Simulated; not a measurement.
# Lattice dynamics of BaF2 (Frankdicksonite, Fm-3m), part 2 of 2

Wanted: phonon frequencies of BaF2 (Frankdicksonite, Fm-3m) and what follows from them.

DFT PBE, scalar-relativistic, plane waves, PAW.

So far. Step 3 (Relaxing to small forces for the phonons): The forces vanish by symmetry and the pressure is 0.001 GPa, within the tolerances set. The cell now holds 20.31 Å³/atom. The relaxed cell has a = 6.246 Å (conventional setting).

### Step 4. Linear response at the zone centre

The zone centre comes first: it holds the modes that light can see, as far as symmetry allows. The response to a homogeneous field gives the Born charges and the dielectric tensor.

File input.yaml:

```yaml
crystal:
  lattice:
    - [0.0, 3.1231927543, 3.1231927543]
    - [3.1231927543, 0.0, 3.1231927543]
    - [3.1231927543, 3.1231927543, 0.0]
  atoms:
    - { symbol: Ba, position: [0.0, 0.0, 0.0] }
    - { symbol: F, position: [0.25, 0.25, 0.25] }
    - { symbol: F, position: [0.75, 0.75, 0.75] }
kpoints:
  mp_grid: { grid: [6, 6, 6] }
hamiltonian:
  xc: pbe
scf:
  occupations: { method: fixed }
output:
  eigenvalues: true
phonons:
  method: dfpt
  dielectric: true
  rigid_motions: translations
```

Run with:

```console
$ dft run input.yaml --threads 4 --pin off --max-ram 7168MiB --backend cpu --events-out ev --progress --plain --runs-dir out
```

Numbers of over 12 decimals in the logs are rounded to 6 here.

What it wrote:

```text
[...]
Crystal: 3 atoms, lattice volume = 60.929 Å³
Basis set: ecut = 420 eV, 1243 PW (Γ), exchange–correlation on 60×60×60 points (8 copies of the dense FFT grid, shifted against one another)
Bands: 16, of which v1, the nominal top of the filled ones, is band 12 counted from 1 (11 counted from 0)
Symmetry: 48 space group operations
k-points: 46 of 216 (irreducible under 4 space group operations, time reversal used)
[...]
SCF iter   1: F=—  HF=-7572.408797 eV  |F-HF|=—  |Δ(HF+E_count)|=         —  Δρ=7.63e-4  dr2=3.43e-4  ethr=1.77e-3  ⟨swp⟩=5.0  Hψ=3844  notcnv=0  defer=70
[...]
SCF iter   9: F=-7572.409403 eV  HF=-7572.409403 eV  |F-HF|=2.73e-11  |Δ(HF+E_count)|=  2.94e-10  Δρ=2.56e-7  dr2=3.23e-11  ethr=1.00e-12  ⟨swp⟩=8.2  Hψ=5960  notcnv=0
SCF 1 converged in 9 iterations: F = -7572.409403 eV  dr2 = 3.23e-11
[...]
NSCF: frozen V_eff on 2 k-points
DFPT response loops at Γ: preconditioner auto → none (the input reference at scf.mixing.eps_inf says where Resta's filter doesn't serve); β = 0.50; Broyden in place of MSR1
SCF converged after 9 iterations
Free energy (F): -7572.409403 eV
[...]
Internal energy: -7572.409403 eV  (E = F + TS)
E sigma→0 (E₀):  -7572.409403 eV
Fermi energy:    2.909877 eV
[...]
--- Band table (eV; the first three rows and the last of 46) ---
  k-point 0: bands = [... 8 lower, 1.5172, 2.8424, 2.8424, 2.8424, 9.6567, 12.1106, 12.1106, 14.2051]
  k-point 1: bands = [... 8 lower, 1.7761, 2.6750, 2.8098, 2.8098, 10.2407, 12.0829, 12.0829, 13.8745]
  k-point 2: bands = [... 8 lower, 2.2940, 2.4142, 2.7619, 2.7619, 11.3132, 12.0741, 12.0741, 13.1607]
  k-point 45: bands = [... 8 lower, 2.3149, 2.6278, 2.6925, 2.8100, 10.6508, 12.4739, 12.5921, 12.9398]
--- Phonons (Γ-DFPT): 2 representative perturbations + reference, on 46 of 216 k-points (Σ response iterations 7) ---
  k mesh reduced under 4 symmetry operations, with k and −k counted as one. Each operation leaves every solved perturbation unchanged. A smaller set is not considered because the run solves the response to a homogeneous field
  ASR residual: 2.399e-4 → 0.000e0 eV/Å²; symmetrization residual: 1.449e-7 eV/Å²
  ASR residual per site (eV/Å²): 3.28e-5 2.40e-4 2.40e-4
  Γ frequencies (cm⁻¹): 0.00 0.00 0.00 163.84 163.84 163.84 229.67 229.67 229.67
  ε∞ (high-frequency dielectric tensor):
        2.339885    -0.000000     0.000000
        0.000000     2.339885     0.000000
       -0.000000     0.000000     2.339885
  ε⁰ (static dielectric tensor: ions relaxed, cell fixed):
        9.115475    -0.000000     0.000000
       -0.000000     9.115475     0.000000
        0.000000     0.000000     9.115475
  ε⁰ − ε∞ (ionic part):
        6.775590    -0.000000     0.000000
       -0.000000     6.775590     0.000000
        0.000000     0.000000     6.775590
  softest optical mode at Γ: 163.84 cm⁻¹; the repairs (sum rule, projections) moved no ω² at Γ by more than (1.86 cm⁻¹)²
  Born effective charges Z* (e; rows j = field, columns β = displacement):
    site 0:
         2.58891    0.00000   -0.00000
         0.00000    2.58891    0.00000
         0.00000   -0.00000    2.58891
    site 1:
        -1.29446   -0.00000    0.00000
        -0.00000   -1.29446   -0.00000
         0.00000    0.00000   -1.29446
    site 2:
        -1.29446    0.00000   -0.00000
        -0.00000   -1.29446   -0.00000
         0.00000    0.00000   -1.29446
  Z* charge neutrality: 6.015e-6 e pre-enforcement
  k-mesh period / interband length: 26.5 Å / 0.92 Å = 28.81 at k = (0.0000, 0.0000, 0.0000), direct gap 6.814 eV — 14 or more, which is no proof of convergence
  optical modes at Γ without the LO–TO term, one row a degenerate level:
      ω (cm⁻¹)  modes    IR ((D/Å)²/amu)
        163.84      3            15.5868
        229.67      3             0.0000
  optical modes at Γ + LO–TO along q̂ = [1.0000, 0.0000, 0.0000]:
      ω (cm⁻¹)  modes    IR ((D/Å)²/amu)
        163.84      2            10.3912
        229.67      3             0.0000
        323.37      1             5.1956
  optical modes at Γ + LO–TO along q̂ = [0.0000, 1.0000, 0.0000]:
      ω (cm⁻¹)  modes    IR ((D/Å)²/amu)
        163.84      2            10.3912
        229.67      3             0.0000
        323.37      1             5.1956
  optical modes at Γ + LO–TO along q̂ = [0.0000, 0.0000, 1.0000]:
      ω (cm⁻¹)  modes    IR ((D/Å)²/amu)
        163.84      2            10.3912
        229.67      3             0.0000
        323.37      1             5.1956
```

Wall time 6.3 s (4 threads of Arm Neoverse V1, shared host); peak memory 0.5 GiB; 23 s of CPU time.

Numbers from this step:

| Item | Value |
| --- | --- |
| sum-rule residual before enforcement | 2.40e-4 eV/Å² |
| miss of the charge sum rule | 6.02e-6 e |
| point group | m-3m |
| highest optical mode at the zone centre (no LO-TO term) | 229.7 cm⁻¹ |
| lowest optical zone-centre mode | 163.8 cm⁻¹ |
| mean high-frequency dielectric constant | 2.340 |
| largest Born charge (third of the trace) | 2.589 e |
| mean static dielectric constant | 9.116 |
| top of the zone-centre spectrum with the field | 323.4 cm⁻¹ |

Without the LO-TO term. Patterns of degenerate modes are one choice out of their space. The modes at Γ (shares of kinetic energy by element, %):

```tsv
mode	frequency (cm⁻¹)	symmetry	Ba %	F %
1	0.0	acoustic	78	22
2	0.0	acoustic	78	22
3	0.0	acoustic	78	22
4	163.8	T1u	22	78
5	163.8	T1u	22	78
6	163.8	T1u	22	78
7	229.7	T2g	0	100
8	229.7	T2g	0	100
9	229.7	T2g	0	100
```

Displacements in mode 4 (163.8 cm⁻¹), the largest set to 1:
```
Ba1  0.00  0.00 -0.28
F2   0.00  0.00  1.00
F3   0.00  0.00  1.00
```

Displacements in mode 7 (229.7 cm⁻¹), the largest set to 1:
```
Ba1  0.00  0.00  0.00
F2   0.00 -0.05 -1.00
F3   0.00  0.05  1.00
```

Optical modes at the zone centre, without and with the macroscopic field of the longitudinal modes; each column is sorted by frequency, so a row need not hold one and the same mode. Modes with and without the field, by row:

```tsv
rank among optical modes	no field (cm⁻¹)	q along (1, 0, 0) (cm⁻¹)
1	163.8	163.8
2	163.8	163.8
3	163.8	229.7
4	229.7	229.7
5	229.7	229.7
6	229.7	323.4
```

Born charge (rows field, columns displacement) (e), principal values of the symmetric part by kind of site:

```tsv
atom	atoms with these values	low	middle	high	mean
Ba1	1	2.59	2.59	2.59	2.59
F2	2	-1.29	-1.29	-1.29	-1.29
```

In full for F2:

```
-1.29  0.00  0.00
 0.00 -1.29  0.00
 0.00  0.00 -1.29
```

High-frequency dielectric tensor:

```
2.34 0.00 0.00
0.00 2.34 0.00
0.00 0.00 2.34
```

Static dielectric tensor (ions relaxed, fixed cell):

```
9.12 0.00 0.00
0.00 9.12 0.00
0.00 0.00 9.12
```

Transverse modes. Infrared lines, with heights relative to the strongest:

```tsv
position (cm⁻¹)	label	relative intensity
164	T1u	100
230	T2g	0.0
```

Before it was imposed, the acoustic sum rule was missed by 2.4e-4 eV/Å² and the charge sum rule by 6.0e-6 e. Small misses are needed for a sound result but don't prove that mesh and cutoff are converged. The lowest optical mode is real, 164 cm⁻¹.

### Step 5. The dispersion

Stability and thermal properties need the whole zone. Linear response on a 2×2×2 q mesh gives force constants as far as a supercell of that size would, and the tensors from the zone-centre run are typed in so that the long-range dipole term is interpolated apart.

input.yaml, the sections that differ from step 4:

```yaml
phonons:
  method: dfpt
  qmesh: [2, 2, 2]
  temperatures: { t_max: 1000, t_step: 50 }
  qpath:
    path:
      - [[0.0, 0.0, 0.0], [0.5, 0.0, 0.5], [0.625, 0.25, 0.625]]
      - [[0.375, 0.375, 0.75], [0.0, 0.0, 0.0], [0.5, 0.5, 0.5], [0.5, 0.25, 0.75], [0.5, 0.0, 0.5]]
    npoints: 10
  non_analytic_term:
    high_frequency_dielectric_tensor: [[2.3399, 0.0, 0.0], [0.0, 2.3399, 0.0], [0.0, 0.0, 2.3399]]
    born_effective_charges:
      - { species: Ba, tensor: [[2.5889, 0.0, 0.0], [0.0, 2.5889, 0.0], [0.0, 0.0, 2.5889]] }
      - { species: F, tensor: [[-1.2945, 0.0, 0.0], [0.0, -1.2945, 0.0], [0.0, 0.0, -1.2945]] }
      - { species: F, tensor: [[-1.2945, 0.0, 0.0], [0.0, -1.2945, 0.0], [0.0, 0.0, -1.2945]] }
    source: "zone-centre run at this cell"
# crystal, kpoints, hamiltonian, scf, output: as in step 4
```

What it wrote:

```text
Warning: phonons: the dynamical matrix that this run interpolates holds no multipole term above the dipole-dipole one, and a site of this crystal is no centre of inversion, so its interpolated transverse optical and acoustic branches and sound speeds can stay off near Gamma, and the density of states and the thermodynamics with them. What a run solves at a wave vector of phonons.qpoints, Gamma apart, where the deck admits one, is free of this, and under fd what a larger phonons.supercell samples
[...]
Crystal: 3 atoms, lattice volume = 60.929 Å³
Basis set: ecut = 420 eV, 1243 PW (Γ), exchange–correlation on 60×60×60 points (8 copies of the dense FFT grid, shifted against one another)
Bands: 16, of which v1, the nominal top of the filled ones, is band 12 counted from 1 (11 counted from 0)
Symmetry: 48 space group operations
k-points: 16 of 216
[...]
SCF iter   1: F=—  HF=-7572.408833 eV  |F-HF|=—  |Δ(HF+E_count)|=         —  Δρ=7.53e-4  dr2=3.36e-4  ethr=1.77e-3  ⟨swp⟩=5.0  Hψ=1334  notcnv=0  defer=23
[...]
SCF iter  10: F=-7572.409403 eV  HF=-7572.409403 eV  |F-HF|=9.09e-13  |Δ(HF+E_count)|=  1.00e-11  Δρ=4.55e-9  dr2=8.76e-15  ethr=1.00e-12  ⟨swp⟩=9.1  Hψ=1794  notcnv=0
SCF 1 converged in 10 iterations: F = -7572.409403 eV  dr2 = 8.76e-15
[...]
DFPT response loops at q = (0, 0, 0) (fractional): preconditioner auto → none (the input reference at scf.mixing.eps_inf says where Resta's filter doesn't serve); β = 0.50; Broyden in place of MSR1
[...]
SCF converged after 10 iterations
Free energy (F): -7572.409403 eV
[...]
Internal energy: -7572.409403 eV  (E = F + TS)
E sigma→0 (E₀):  -7572.409403 eV
Fermi energy:    2.909883 eV
[...]
--- Band table (eV; the first three rows and the last of 16) ---
  k-point 0: bands = [... 8 lower, 1.5172, 2.8424, 2.8424, 2.8424, 9.6567, 12.1106, 12.1106, 14.2051]
  k-point 1: bands = [... 8 lower, 1.7761, 2.6750, 2.8098, 2.8098, 10.2407, 12.0829, 12.0829, 13.8745]
  k-point 2: bands = [... 8 lower, 2.2940, 2.4142, 2.7619, 2.7619, 11.3132, 12.0741, 12.0741, 13.1607]
  k-point 15: bands = [... 8 lower, 2.5861, 2.5938, 2.6373, 2.7553, 10.3828, 12.2702, 12.8702, 13.3762]
--- Phonons (Γ-DFPT): 2 representative perturbations + reference (Σ response iterations 7) ---
  ASR residual: 1.144e-5 → 0.000e0 eV/Å²; symmetrization residual: 4.561e-7 eV/Å²
  ASR residual per site (eV/Å²): 1.09e-5 1.14e-5 1.14e-5
  Γ frequencies (cm⁻¹): 0.00 0.00 0.00 163.84 163.84 163.84 229.67 229.67 229.67
--- Phonons (arbitrary-q DFPT): 3 irreducible q on the 2×2×2 mesh ---
  q = [0.0000, 0.0000, 0.0000] (star 1, of the zone-centre solve; hermiticity 3.11e-7, symmetrization 3.29e-13): -0.00 -0.00 0.00 163.84 163.84 163.84 229.67 229.67 229.67
  q = [0.0000, 0.0000, -0.5000] (star 4, 2 solved perturbations on 68 of 216 k-point pairs; hermiticity 9.82e-8, symmetrization 1.31e-13): 64.83 64.83 134.13 183.40 183.40 205.60 205.60 214.29 274.05
  q = [0.0000, -0.5000, -0.5000] (star 3, 4 solved perturbations in 152 linear systems a pass and spin channel, the states on 46 of 216 k-point pairs; hermiticity 1.15e-7, symmetrization 7.54e-14): 87.45 87.45 126.40 149.11 158.03 158.03 218.49 218.49 306.09
  sum rule: each row above includes the acoustic sum rule's correction from the zone centre's row sums; it moved no ω² by more than (0.40 cm⁻¹)²
  mesh force constants: q→R imaginary residual 2.21e-17; ASR residual 1.144e-5 → 0.000e0 eV/Å²; symmetrization residual 4.441e-15 eV/Å²
  interpolated dispersion: 63 rows × 9 modes
  density of states and harmonic sums: on the 18×18×18 q-mesh, interpolated from the force constants of a 2×2×2 supercell (with the dipole–dipole term of supplied tensors)
  largest difference from the sums on the solved wave vectors: F 6.67e-2 eV, S 9.91e-5 and C_V 3.21e-5 eV/K
  zero-point energy: 0.094374 eV/cell   skipped modes (ω ≤ 0): 3   left out of the sums: 5.72e-5 of the cell's modes: C_V's classical limit lies that fraction below 3 k_B per atom; for a crystal, a wire or a layer, F and S can be off by more, and a phonons.interpolated_qmesh denser along its periods is the remedy for the sampling
```

The job ended after 11 s (4 threads; peak memory 0.52 GiB; 40 s of CPU time).

Numbers from this step:

```
sum-rule residual before enforcement                    : 1.14e-5 eV/Å²
lowest frequency on the path                            : 0 cm⁻¹
highest frequency on the path or at a solved wavevector : 323.4 cm⁻¹
mean frequency                                          : 169.2 cm⁻¹
Debye temperature (second moment)                       : 339 K
logarithmic mean frequency                              : 153.6 cm⁻¹
lowest mode on the q mesh (acoustic modes at Γ apart)   : 64.83 cm⁻¹
zero-point energy per atom                              : 31.46 meV
heat capacity at 300 K                                  : 23.44 J/(mol atoms K)
vibrational entropy at 300 K                            : 33.34 J/(mol atoms K)
```

Frequencies (cm⁻¹) solved at each irreducible wavevector; negative means imaginary. Frequencies by wavevector, by row:

```tsv
q in reciprocal lattice units	star	mode 1	mode 2	mode 3	mode 4	mode 5	mode 6	mode 7	mode 8	mode 9
0 0 0	1	0	0	0	163.8	163.8	163.8	229.7	229.7	229.7
0 0 -0.5	4	64.8	64.8	134.1	183.4	183.4	205.6	205.6	214.3	274.1
0 -0.5 -0.5	3	87.5	87.5	126.4	149.1	158	158	218.5	218.5	306.1
```

Interpolated from a 2×2×2 q mesh, rough between the solved points, with the LO-TO term (at Γ the limit along the path; where Γ stands inside the path, tables give the limit on arrival). Phonon branches along the path, in cm⁻¹:

```tsv
point	branch 1	branch 2	branch 3	branch 4	branch 5	branch 6	branch 7	branch 8	branch 9
Γ	0	0	0	164	164	230	230	230	323
halfway	64	64	105	157	157	187	226	226	315
X	88	88	126	149	158	158	218	218	306
halfway	86	95	128	145	159	163	218	223	300
U	83	110	130	135	163	175	216	234	284
jump to K	83	110	130	135	163	175	216	234	284
halfway	60	72	104	152	191	200	213	230	295
Γ	0	0	0	164	164	230	230	230	323
halfway	51	51	94	176	176	215	215	220	302
L	65	65	134	183	183	206	206	214	274
halfway	77	96	130	153	168	192	206	246	269
W	92	120	120	130	156	194	194	256	270
halfway	90	98	128	141	157	171	212	231	294
X	88	88	126	149	158	158	218	218	306
```

The phonon branches as a text plot (rows in cm⁻¹):

```
    317 |********                 *********
    303 |        *******         *         **                 ***
    290 |               ***    **            **             **
    276 |                  * **                *******   ***
    263 |                   *                         *** *
    249 |                   *                         **** *
    236 |***             *** ****    ****           **      **
    222 | *****************      *****  *******   **          ***
    209 |   *              *******          ************    ***
    195 |    **             *****                 **********
    182 |      *          ** **  ***        *********       **
    168 |***    *      ******       ********        ****      *
    155 |   *************      ******                 * *********
    141 |         ***  ********                        **    ***
    128 |        *  ********                   ******************
    115 |       *         ******              *         ****
    101 |      *       ***   ** *            *        **    **
     88 |    **   *********    * *          *        * **********
     74 |   *   **         **** * **       *       ****
     61 |      *               ***        *  *******
     47 |  ****                  ****      **
     34 |  *                        *    **
     20 | *                          *  **
      7 |*                            ***
         Γ           X  U|K            Γ         L        W     X
```

Tetrahedra on a 18×18×18 mesh, mean over bins of 5 cm-1. Interpolated from a 2×2×2 q mesh, rough between the solved points. Table of phonon density of states by wavenumber; read off at these points:

wavenumber (cm⁻¹), phonon density of states (1/cm⁻¹/cell) and a bar:
```
        2     0.0000 
       18     0.0007 
       32     0.0029 #
       48     0.0082 ###
       62     0.0267 ###########
       78     0.0501 #####################
       82     0.0535 ######################
       92     0.0275 ###########
      108     0.0226 #########
      122     0.0331 ##############
      128     0.0638 ##########################
      138     0.0292 ############
      152     0.0256 ###########
      162     0.0715 #############################
      172     0.0503 #####################
      188     0.0423 #################
      202     0.0272 ###########
      208     0.0633 ##########################
      218     0.0504 #####################
      228     0.0728 ##############################
      232     0.0353 ###############
      248     0.0184 ########
      262     0.0000 
      278     0.0254 ##########
      292     0.0190 ########
      308     0.0134 ######
      322     0.0013 #
```

The partial phonon density of states has structure finer than the step of the table below, so its rows give means over 10 cm⁻¹, whole bins alone (the curve runs from -10 to 342 cm⁻¹). Peaks (cm⁻¹: height): Ba 85.3: 0.0514, 127.4: 0.0462; F 160.6: 0.0730, 209.4: 0.0563, 227.1: 0.0634, 271.4: 0.0325.

Phonopy on the run's constants, 15x15x15 mesh, Gaussian sigma 2.5 cm-1. Interpolated from a 2×2×2 q mesh, rough between the solved points. The partial phonon density of states by wavenumber; means over each step; values in 1/cm⁻¹/cell:

```tsv
wavenumber (cm⁻¹)	Ba	F
0	6.6e-5	1.7e-5
10	1.3e-4	3.6e-5
20	7.4e-4	1.9e-4
30	0.00223	5.2e-4
40	0.00428	8.4e-4
50	0.00897	0.00145
60	0.0203	0.00230
70	0.0399	0.00325
80	0.0480	0.00258
90	0.0370	0.00167
100	0.0228	0.00132
110	0.0200	0.00129
120	0.0248	0.00251
130	0.0374	0.0158
140	0.0115	0.0193
150	0.00333	0.0262
160	0.00338	0.0632
170	0.00269	0.0505
180	0.00222	0.0466
190	0.00156	0.0401
200	6.9e-4	0.0322
210	8.3e-4	0.0531
220	7.1e-4	0.0502
230	4.6e-4	0.0501
240	2.4e-4	0.0265
250	9.5e-5	0.0128
260	1.3e-5	0.00185
270	3.5e-4	0.0232
280	8.1e-4	0.0228
290	0.00112	0.0182
300	0.00136	0.0163
310	0.00138	0.00983
320	6.7e-4	0.00298
330	1.9e-5	7.6e-5
```

Harmonic thermodynamic functions per atom, from the density of states. Interpolated from a 2×2×2 q mesh, rough between the solved points. Thermodynamic functions, by row:

```tsv
T (K)	F_vib (meV/atom)	S (J/mol-atom/K)	C_V (J/mol-atom/K)
0	31.46	0	0
50	30.98	3.2	6.81
100	27.36	10.91	15.59
200	8.78	24.14	21.78
300	-21.27	33.34	23.44
400	-59.53	40.19	24.08
500	-104.1	45.59	24.38
600	-153.7	50.06	24.55
700	-207.6	53.85	24.65
800	-265.2	57.15	24.72
900	-325.9	60.06	24.77
1000	-389.6	62.67	24.8
```

Harmonic mean-square displacement, third of the trace. Interpolated from a 2×2×2 q mesh, rough between the solved points. Mean square displacements, by row:

```tsv
T (K)	Ba1 U_eq (Å²)	F2 U_eq (Å²)	F3 U_eq (Å²)
0	0.0014	0.00475	0.00475
100	0.00289	0.00604	0.00604
300	0.00791	0.0132	0.0132
600	0.01567	0.02537	0.02537
```

Symmetry leaves 3 wavevectors to solve. The lowest mode among them, the acoustic zeros apart, lies at q = (0, 0, -0.5) and is real, 64.8 cm⁻¹.

### Step 6. What came out

- space group after relaxation (within 0.01 Å): Fm-3m
- volume per atom: 20.3 Å³
- gap on the k-mesh: 6.75 eV
- highest optical mode at the zone centre (no LO-TO term): 230 cm⁻¹
- top of the zone-centre spectrum with the field: 323 cm⁻¹
- lowest optical zone-centre mode: 164 cm⁻¹
- mean high-frequency dielectric constant: 2.34
- mean static dielectric constant: 9.12
- largest Born charge (third of the trace): 2.59 e
- lowest mode on the q mesh (acoustic modes at Γ apart): 64.8 cm⁻¹
- highest frequency on the path or at a solved wavevector: 323 cm⁻¹
- zero-point energy per atom: 31.5 meV
- heat capacity at 300 K: 23.4 J/(mol atoms K)
- vibrational entropy at 300 K: 33.3 J/(mol atoms K)
- Debye temperature (second moment): 339 K
- imaginary modes on the 2×2×2 q mesh: none

The structure is a minimum as far as tested: no mode is imaginary at the 3 irreducible wavevectors of the 2×2×2 mesh, and the softest away from the acoustic zeros lies at 65 cm⁻¹. Without the field, the optical modes at Γ span 164 to 230 cm⁻¹. The highest mode in this list at Γ, 229.7 cm⁻¹, is mostly motion of F (100 % of the kinetic energy). With the macroscopic field of the longitudinal modes the top of the zone-centre spectrum lies at 323 cm⁻¹, against 230 cm⁻¹ without it. Lattice motion raises the mean dielectric constant from 2.340 to 9.116. The strongest infrared line is at 164 cm⁻¹. The q mesh stands for a supercell only 8.8 Å across, so branches between the solved wavevectors are rough. The program warns that the interpolation holds no quadrupole term, so branches close to Γ can be off in this crystal. Spin-orbit coupling is left out, which can matter for the heavy elements here. These are harmonic frequencies at zero temperature: anharmonic shifts, linewidths and thermal expansion are left out.

[Logs are printed without paths, hosts, clocks, repeated set-up lines and the standing remarks that a program may print on its own settings, such as how far it seeks lower states.]

[Hosts, paths, dates, database ids (printed as entryN), source tags and the programs' standing remarks are cut or masked in the printed files.]
